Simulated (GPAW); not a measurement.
## Near-edge structure at the N K edge of N on a B site in Be2B

What would an atomic-resolution core-loss or X-ray measurement see at and around this defect? System: N on a B site in Be2B.

Calculated with GPAW 26.7.0; X-ray absorption from dipole matrix elements to empty bands, plane-wave PAW LDA.

### 1. The structure

The cell holds 24 atoms: 1 N, 7 B and 16 Be. Its edges and angles: a = 6.604 Å, b = 6.604 Å, c = 6.604 Å, α = 60.0°, β = 60.0°, γ = 60.0°. It derives from Be2B. N on a B site, neutral, in a 24-site supercell of Be2B.

As a file:

```xyz
24
Lattice="0.0000 4.6700 4.6700 4.6700 0.0000 4.6700 4.6700 4.6700 0.0000" Properties=species:S:1:pos:R:3 pbc="T T T"
N     0.0000    0.0000    0.0000
B     2.3350    2.3350    0.0000
B     2.3350    0.0000    2.3350
B     0.0000    2.3350    2.3350
B     4.6700    2.3350    2.3350
B     2.3350    4.6700    2.3350
B     2.3350    2.3350    4.6700
B     4.6700    4.6700    4.6700
Be    3.5025    3.5025    3.5025
Be    5.8375    5.8375    3.5025
Be    5.8375    3.5025    5.8375
Be    3.5025    5.8375    5.8375
Be    8.1725    5.8375    5.8375
Be    5.8375    8.1725    5.8375
Be    5.8375    5.8375    8.1725
Be    8.1725    8.1725    8.1725
Be    1.1675    1.1675    1.1675
Be    3.5025    3.5025    1.1675
Be    3.5025    1.1675    3.5025
Be    1.1675    3.5025    3.5025
Be    5.8375    3.5025    3.5025
Be    3.5025    5.8375    3.5025
Be    3.5025    3.5025    5.8375
Be    5.8375    5.8375    5.8375
```

### 2. Relaxation

Bond lengths around the absorber set the edge shape, so the atoms are relaxed before any spectrum.

File relax.py:

```python
import numpy as np
from ase import Atoms
from ase.parallel import parprint, paropen
from gpaw import GPAW, PW, FermiDirac, Mixer, MixerDif, setup_paths
from ase.optimize import BFGS

atoms = Atoms('NB7Be16',
    cell=[[0, 4.67, 4.67],
     [4.67, 0, 4.67],
     [4.67, 4.67, 0]],
    scaled_positions=[[0, 0, 0],
     [0, 0, 0.5],
     [0, 0.5, 0],
     [0.5, 0, 0],
     [0, 0.5, 0.5],
     [0.5, 0, 0.5],
     [0.5, 0.5, 0],
     [0.5, 0.5, 0.5],
     [0.375, 0.375, 0.375],
     [0.375, 0.375, 0.875],
     [0.375, 0.875, 0.375],
     [0.875, 0.375, 0.375],
     [0.375, 0.875, 0.875],
     [0.875, 0.375, 0.875],
     [0.875, 0.875, 0.375],
     [0.875, 0.875, 0.875],
     [0.125, 0.125, 0.125],
     [0.125, 0.125, 0.625],
     [0.125, 0.625, 0.125],
     [0.625, 0.125, 0.125],
     [0.125, 0.625, 0.625],
     [0.625, 0.125, 0.625],
     [0.625, 0.625, 0.125],
     [0.625, 0.625, 0.625]],
    pbc=True)
atoms.calc = GPAW(legacy_gpaw=True, mode=PW(450, force_complex_dtype=True), xc='LDA', setups={},
    kpts={'size': (3, 3, 3), 'gamma': True}, occupations=FermiDirac(0.08),
    charge=0, mixer=Mixer(0.1, 5, 50), maxiter=150,
    convergence={'density': 0.0001, 'eigenstates': 1e-6}, txt='relax.txt')
steps = []
opt = BFGS(atoms, logfile='-')
opt.attach(lambda: steps.append([atoms.get_potential_energy(), float(np.linalg.norm(atoms.get_forces(), axis=1).max())]))
done = opt.run(fmax=0.06, steps=35)
out = dict(done=bool(done), steps=steps, frac=atoms.get_scaled_positions().tolist())
import json
with paropen('out.json', 'w') as f:
    json.dump(out, f)
```

Launch:

```console
$ OMP_NUM_THREADS=1 mpirun -n 4 gpaw python relax.py
```

Numbers of over 12 decimals in the logs are rounded to 6 here.

The log of the run:

```text
Input parameters:
  convergence: {density: 0.0001,
                eigenstates: 1e-06}
  kpts: {gamma: True,
         size: (3, 3, 3)}
  maxiter: 150
  mixer: {backend: pulay,
          beta: 0.1,
          method: separate,
          nmaxold: 5,
          weight: 50}
  mode: {ecut: 450.000000,
         force_complex_dtype: True,
         name: pw}
  occupations: {fixmagmom: False,
                name: fermi-dirac,
[...]
1    29      5.52952    1.86048
  1    30      5.52977    1.86007

Fermi level: 5.73675

No gap
No difference between direct/indirect transitions

Forces in eV/Ang:
[...]
22 Be   -0.01126   -0.01126    0.01126
 23 Be    0.01126    0.01126    0.01126
Step     Time          Energy          fmax
BFGS:    0 00:03:37     -127.166760        0.130745
BFGS:    1 00:03:38     -127.168855        0.118622
BFGS:    2 00:03:41     -127.176430        0.025961
[key lines of the parts left out:]
Converged after 10 iterations.
Dipole moment: (-0.000000, -0.000000, -0.000000) |e|*Ang
Free energy:   -127.176430
```

Wall time 11 s (4 MPI ranks of AMD EPYC 9R45, shared host); peak memory 0.33 GiB.

In 2 steps the energy fell by 12 meV (energies extrapolated to zero smearing) and the largest force to 0.026 eV/Å. Atom 10 (Be; the text counts from 1, the script from 0) is among those that moved most, by 0.02 Å.

### 3. The field without a hole

A plain self-consistent run shows whether there is a gap, which decides the set-up of the core-hole run.

File scf.py:

```python
import numpy as np
from ase import Atoms
from ase.parallel import parprint, paropen
from gpaw import GPAW, PW, FermiDirac, Mixer, MixerDif, setup_paths
from gpaw.test import gen
setup_paths.insert(0, '.')
gen('N', name='nch1s', xcname='LDA', corehole=(1, 0, 0), write_xml=True)
from gpaw.mpi import world
world.barrier()

atoms = Atoms('NB7Be16',
    cell=[[0, 4.67, 4.67],
     [4.67, 0, 4.67],
     [4.67, 4.67, 0]],
    scaled_positions=[[0, 0, 0],
     [0, 0, 0.5],
     [0, 0.5, 0],
     [0.5, 0, 0],
     [0, 0.5, 0.5],
     [0.5, 0, 0.5],
     [0.5, 0.5, 0],
     [0.5, 0.5, 0.5],
     [0.3762045, 0.3762045, 0.3762045],
     [0.3762045, 0.3762045, 0.8713864],
     [0.3762045, 0.8713864, 0.3762045],
     [0.8713864, 0.3762045, 0.3762045],
     [0.3737219, 0.875426, 0.875426],
     [0.875426, 0.3737219, 0.875426],
     [0.875426, 0.875426, 0.3737219],
     [0.875426, 0.875426, 0.875426],
     [0.124574, 0.124574, 0.124574],
     [0.124574, 0.124574, 0.6262781],
     [0.124574, 0.6262781, 0.124574],
     [0.6262781, 0.124574, 0.124574],
     [0.1286136, 0.6237955, 0.6237955],
     [0.6237955, 0.1286136, 0.6237955],
     [0.6237955, 0.6237955, 0.1286136],
     [0.6237955, 0.6237955, 0.6237955]],
    pbc=True)
atoms.calc = calc = GPAW(legacy_gpaw=True, mode=PW(450, force_complex_dtype=True), xc='LDA', setups={0: 'nch1s'},
    kpts={'size': (5, 5, 5), 'gamma': True}, occupations=FermiDirac(0.05),
    charge=0, mixer=Mixer(0.1, 5, 50), maxiter=150,
    convergence={'density': 0.0001, 'eigenstates': 1e-6}, txt='scf.txt')
energy = atoms.get_potential_energy() + calc.get_reference_energy()
ef = calc.get_fermi_level()
out = dict(energy=energy, fermi=ef, forces=atoms.get_forces().tolist())
parprint(f'all-electron energy {energy:.4f} eV, Fermi level {ef:.4f} eV')
ev = np.array([[calc.get_eigenvalues(k, s) for k in range(len(calc.get_ibz_k_points()))] for s in range(calc.get_number_of_spins())])
out['homo'], out['lumo'], out['counts'] = ev[ev < ef].max(), ev[ev > ef].min(), sorted(set((ev < ef).sum((0, 2)).tolist()))
out['filled'] = (ev[:, 0] < ef).sum(1).tolist()
import json
with paropen('out.json', 'w') as f:
    json.dump(out, f)
```

Launch:

```console
$ OMP_NUM_THREADS=1 mpirun -n 4 gpaw python scf.py
```

The log of the run:

```text
Input parameters:
  convergence: {density: 0.0001,
                eigenstates: 1e-06}
  kpts: {gamma: True,
         size: (5, 5, 5)}
  maxiter: 150
  mixer: {backend: pulay,
          beta: 0.1,
          method: separate,
          nmaxold: 5,
          weight: 50}
  mode: {ecut: 450.000000,
         force_complex_dtype: True,
         name: pw}
  occupations: {fixmagmom: False,
                name: fermi-dirac,
                width: 0.05}
  setups: {0: nch1s}

Initialize ...

[... PAW data sets ...]

Reference energy: -12400.189570  # eV

Spin-paired calculation

[... convergence settings ...]
Symmetries present (total): 12
  [... symmetry matrices ...]

125 k-points: 5 x 5 x 5 Monkhorst-Pack grid
19 k-points in the irreducible part of the Brillouin zone
       k-points in crystal coordinates                weights
   0:     0.00000000    0.00000000    0.00000000          1/125
   1:     0.20000000    0.00000000   -0.20000000          6/125
   2:     0.20000000    0.00000000    0.00000000          6/125
   3:     0.20000000    0.20000000   -0.20000000          6/125
   4:     0.20000000    0.20000000    0.00000000          6/125
   5:     0.20000000    0.20000000    0.20000000          2/125
   6:     0.40000000   -0.20000000   -0.20000000          6/125
   7:     0.40000000    0.00000000   -0.40000000          6/125
   8:     0.40000000    0.00000000   -0.20000000         12/125
   9:     0.40000000    0.00000000    0.00000000          6/125
          ...
  18:     0.40000000    0.40000000    0.40000000          2/125

Wave functions: Plane wave expansion
  Cutoff energy: 450.000 eV
  Number of coefficients (min, max): 4392, 4477
  Pulay-stress correction: 0.000000 eV/Ang^3 (de/decut=0.000000)
  Using FFTW library
  Wavefunction extrapolation:
    Improved wavefunction reuse through dual PAW basis

Occupation numbers: Fermi-Dirac:
  width: 0.0500  # eV

Eigensolver
   Davidson(niter=2)

Densities:
  Coarse grid: 35*35*35 grid
  Fine grid: 70*70*70 grid
  Total Charge: 0.000000

Density mixing:
  Method: separate
  Backend: pulay
  Linear mixing parameter: 0.1
  old densities: 5
  Width of damping distribution: 1.1
  Damping of long wavelength oscillations: 50

[... Hamiltonian set-up ...]
Number of atoms: 24
Number of atomic orbitals: 96
Number of bands in calculation: 39
Number of valence electrons: 58
Bands to converge: occupied

... initialized

Initializing position-dependent things.

Density initialized from atomic densities
Creating initial wave functions:
  39 bands from LCAO basis set

                                Be
                         Be
                          Be

                   Be    Be    Be
                  Be   Be
                     B
              B    Be    Be
            Be    Be   Be
                Be
        B           B
                  Be
           BeB
              B
       N

Atomic positions and initial magnetic moments

Positions:
   0 N      0.000000    0.000000    0.000000    ( 0.0000,  0.0000,  0.0000)
   1 B      2.335000    2.335000    0.000000    ( 0.0000,  0.0000,  0.0000)
   2 B      2.335000    0.000000    2.335000    ( 0.0000,  0.0000,  0.0000)
   3 B      0.000000    2.335000    2.335000    ( 0.0000,  0.0000,  0.0000)
   4 B      4.670000    2.335000    2.335000    ( 0.0000,  0.0000,  0.0000)
   5 B      2.335000    4.670000    2.335000    ( 0.0000,  0.0000,  0.0000)
   6 B      2.335000    2.335000    4.670000    ( 0.0000,  0.0000,  0.0000)
[...]
21 Be     3.513750    5.826250    3.513750    ( 0.0000,  0.0000,  0.0000)
  22 Be     3.513750    3.513750    5.826250    ( 0.0000,  0.0000,  0.0000)
  23 Be     5.826250    5.826250    5.826250    ( 0.0000,  0.0000,  0.0000)

Unit cell:
           periodic     x           y           z      points  spacing
  1. axis:    yes    0.000000    4.670000    4.670000    35     0.1541
  2. axis:    yes    4.670000    0.000000    4.670000    35     0.1541
  3. axis:    yes    4.670000    4.670000    0.000000    35     0.1541

  Lengths:   6.604377   6.604377   6.604377
  Angles:   60.000000  60.000000  60.000000

Effective grid spacing dv^(1/3) = 0.1681

iter:   1  -130.434351
iter:   2  -129.124595   -1.64  -0.81
iter:   3  -127.111593   -0.89  -0.88
iter:   4  -127.062238   -1.91  -1.32
iter:   5  -127.065018   -3.28  -1.53
iter:   6  -127.081433c  -2.23  -1.55
iter:   7  -127.055761c  -3.16  -1.53
iter:   8  -127.051637   -2.75  -2.20
iter:   9  -127.046969c  -4.35  -2.29
iter:  10  -127.049362c  -3.26  -2.53
iter:  11  -127.045756c  -3.82  -2.41
iter:  12  -127.045910c  -4.68  -3.16
iter:  13  -127.045783c  -5.44  -3.12
iter:  14  -127.045826c  -5.22  -3.58
iter:  15  -127.045774c  -5.48  -3.26
iter:  16  -127.045776c  -6.91c -4.56c

Converged after 16 iterations.

Dipole moment: (-0.000000, -0.000000, -0.000000) |e|*Ang

Energy contributions relative to reference atoms: (reference = -12400.189570)

Kinetic:        +53.795321
Potential:      -30.007008
External:        +0.000000
XC:            -149.901011
Entropy (-ST):   -0.039462
Local:           -0.913347
SIC:             +0.000000
--------------------------
Free energy:   -127.065507
Extrapolated:  -127.045776

Showing only first 2 kpts
 Kpt  Band  Eigenvalues  Occupancy
  0    27      6.29773    0.00001
  0    28      6.29773    0.00001
  0    29      6.69031    0.00000
  0    30      7.91730    0.00000

  1    27      5.59173    1.73407
  1    28      5.61689    1.59534
  1    29      5.95367    0.00932
  1    30      6.15179    0.00018

Fermi level: 5.68548

No gap
No difference between direct/indirect transitions

Forces in eV/Ang:
  0 N     0.00000    0.00000    0.00000
  1 B     0.00000    0.00000    0.00000
  2 B     0.00000   -0.00000    0.00000
  3 B    -0.00000    0.00000    0.00000
  4 B     0.00000    0.00000    0.00000
  5 B     0.00000    0.00000    0.00000
  6 B     0.00000    0.00000    0.00000
[...]
21 Be   -0.05126    0.05127   -0.05126
 22 Be   -0.05126   -0.05126    0.05127
 23 Be    0.05126    0.05126    0.05126
Scalar-relativistic atomic LDA calculation for N (Nitrogen, Z=7)
Core hole in 1s state (1s occupation: 2.0)
300 radial gridpoints.
|------------------------------------------------|
|------------------------------------------------|
[... the atom generator's iteration count ...]

Energy contributions:
-------------------------
Kinetic:      +53.816217
XC:            -6.142385
Potential:   -101.727472
-------------------------
Total:        -54.053639

state      eigenvalue         ekin         rmax
-----------------------------------------------
1s^2.0 :   -14.019608    21.782698        0.149
2s^2.0 :    -0.676924     2.368146        1.016
2p^3.0 :    -0.265967     1.838177        0.965
-----------------------------------------------
(units: Bohr and Hartree)

Generating PAW setup
Kinetic energy of the core from tauc = 43.592016
Cutoffs:
rc(s)=1.140
rc(p)=1.000
rc(d)=1.090
rc(vbar)=1.120
rc(comp)=1.090
rc(nct)=1.140

Kinetic energy of the core states: 43.565395
Charge: 0.0
Core electrons: 2.0
Valence electrons: 5.0
Pseudo-core charge: 0.013034
Shape function alpha=8.417
Pseudo-electron charge 5.012684
state    eigenvalue         norm
--------------------------------
2s(2) :    -0.676924     1.071713
*s    :     0.323076
2p(3) :    -0.265967     0.952074
*p    :     0.734033
*d    :     0.000000
--------------------------------

Diagonalizing with gridspacing h=0.050

state   all-electron     PAW
-------------------------------
2s:      -0.676924    -0.677975
2p:      -0.265967    -0.268121
*d:                    0.048644
*f:                    0.076426
-------------------------------
all-electron energy -12527.2353 eV, Fermi level 5.6855 eV
```

Elapsed: 16 s, on 4 MPI ranks; peak memory 0.33 GiB.

The mesh shows no gap, so the system is treated as a metal and the core electron is put at the Fermi level (neutral cell).

### 4. Cell without a hole, the energy reference

The photon energy needs a difference of total energies, so the cell and mesh of the coming hole run are first run without a hole.

Changes to scf.py since step 3:

```diff
@@ -40,3 +40,3 @@
 atoms.calc = calc = GPAW(legacy_gpaw=True, mode=PW(450, force_complex_dtype=True), xc='LDA', setups={0: 'nch1s'},
-    kpts={'size': (5, 5, 5), 'gamma': True}, occupations=FermiDirac(0.05),
+    kpts={'size': (4, 4, 4), 'gamma': True}, occupations=FermiDirac(0.1),
     charge=0, mixer=Mixer(0.1, 5, 50), maxiter=150,
```

The log of the run:

```text
Input parameters:
  convergence: {density: 0.0001,
                eigenstates: 1e-06}
  kpts: {gamma: True,
         size: (4, 4, 4)}
  maxiter: 150
  mixer: {backend: pulay,
          beta: 0.1,
          method: separate,
          nmaxold: 5,
          weight: 50}
  mode: {ecut: 450.000000,
         force_complex_dtype: True,
         name: pw}
  occupations: {fixmagmom: False,
                name: fermi-dirac,
[...]
--------------------------------
2s(2) :    -0.676924     1.071713
*s    :     0.323076
2p(3) :    -0.265967     0.952074
*p    :     0.734033
*d    :     0.000000
--------------------------------

Diagonalizing with gridspacing h=0.050

state   all-electron     PAW
-------------------------------
2s:      -0.676924    -0.677975
2p:      -0.265967    -0.268121
*d:                    0.048644
*f:                    0.076426
-------------------------------
all-electron energy -12527.2585 eV, Fermi level 5.7044 eV
[key lines of the parts left out:]
Converged after 18 iterations.
Dipole moment: (-0.000000, -0.000000, -0.000000) |e|*Ang
Free energy:   -127.153525
Fermi level: 5.70444
```

The job ended after 15 s (4 MPI ranks; peak memory 0.33 GiB; 60 s of CPU time).

Reference energy: -12527.258 eV with the cores included.

(Part 1 of 3 ends here.)

[Banner, clock and machine lines of the logs are left out without a mark of their own.]

[Logs are printed without paths, hosts, clocks, repeated set-up lines and the standing remarks that a program may print on its own settings, such as how far it seeks lower states.]

[Hosts, paths, dates, database ids (printed as entryN), source tags and the programs' standing remarks are cut or masked in the printed files.]

[Lists of maxima count a maximum above −3 eV only where it reaches 4 % of the highest in the window and stands out from its surroundings by 2 % of it (1.5 % where it reaches 55 %); shoulders and weaker maxima are passed over, and of the rest the first, up to two pre-edge ones and the few strongest are named.]
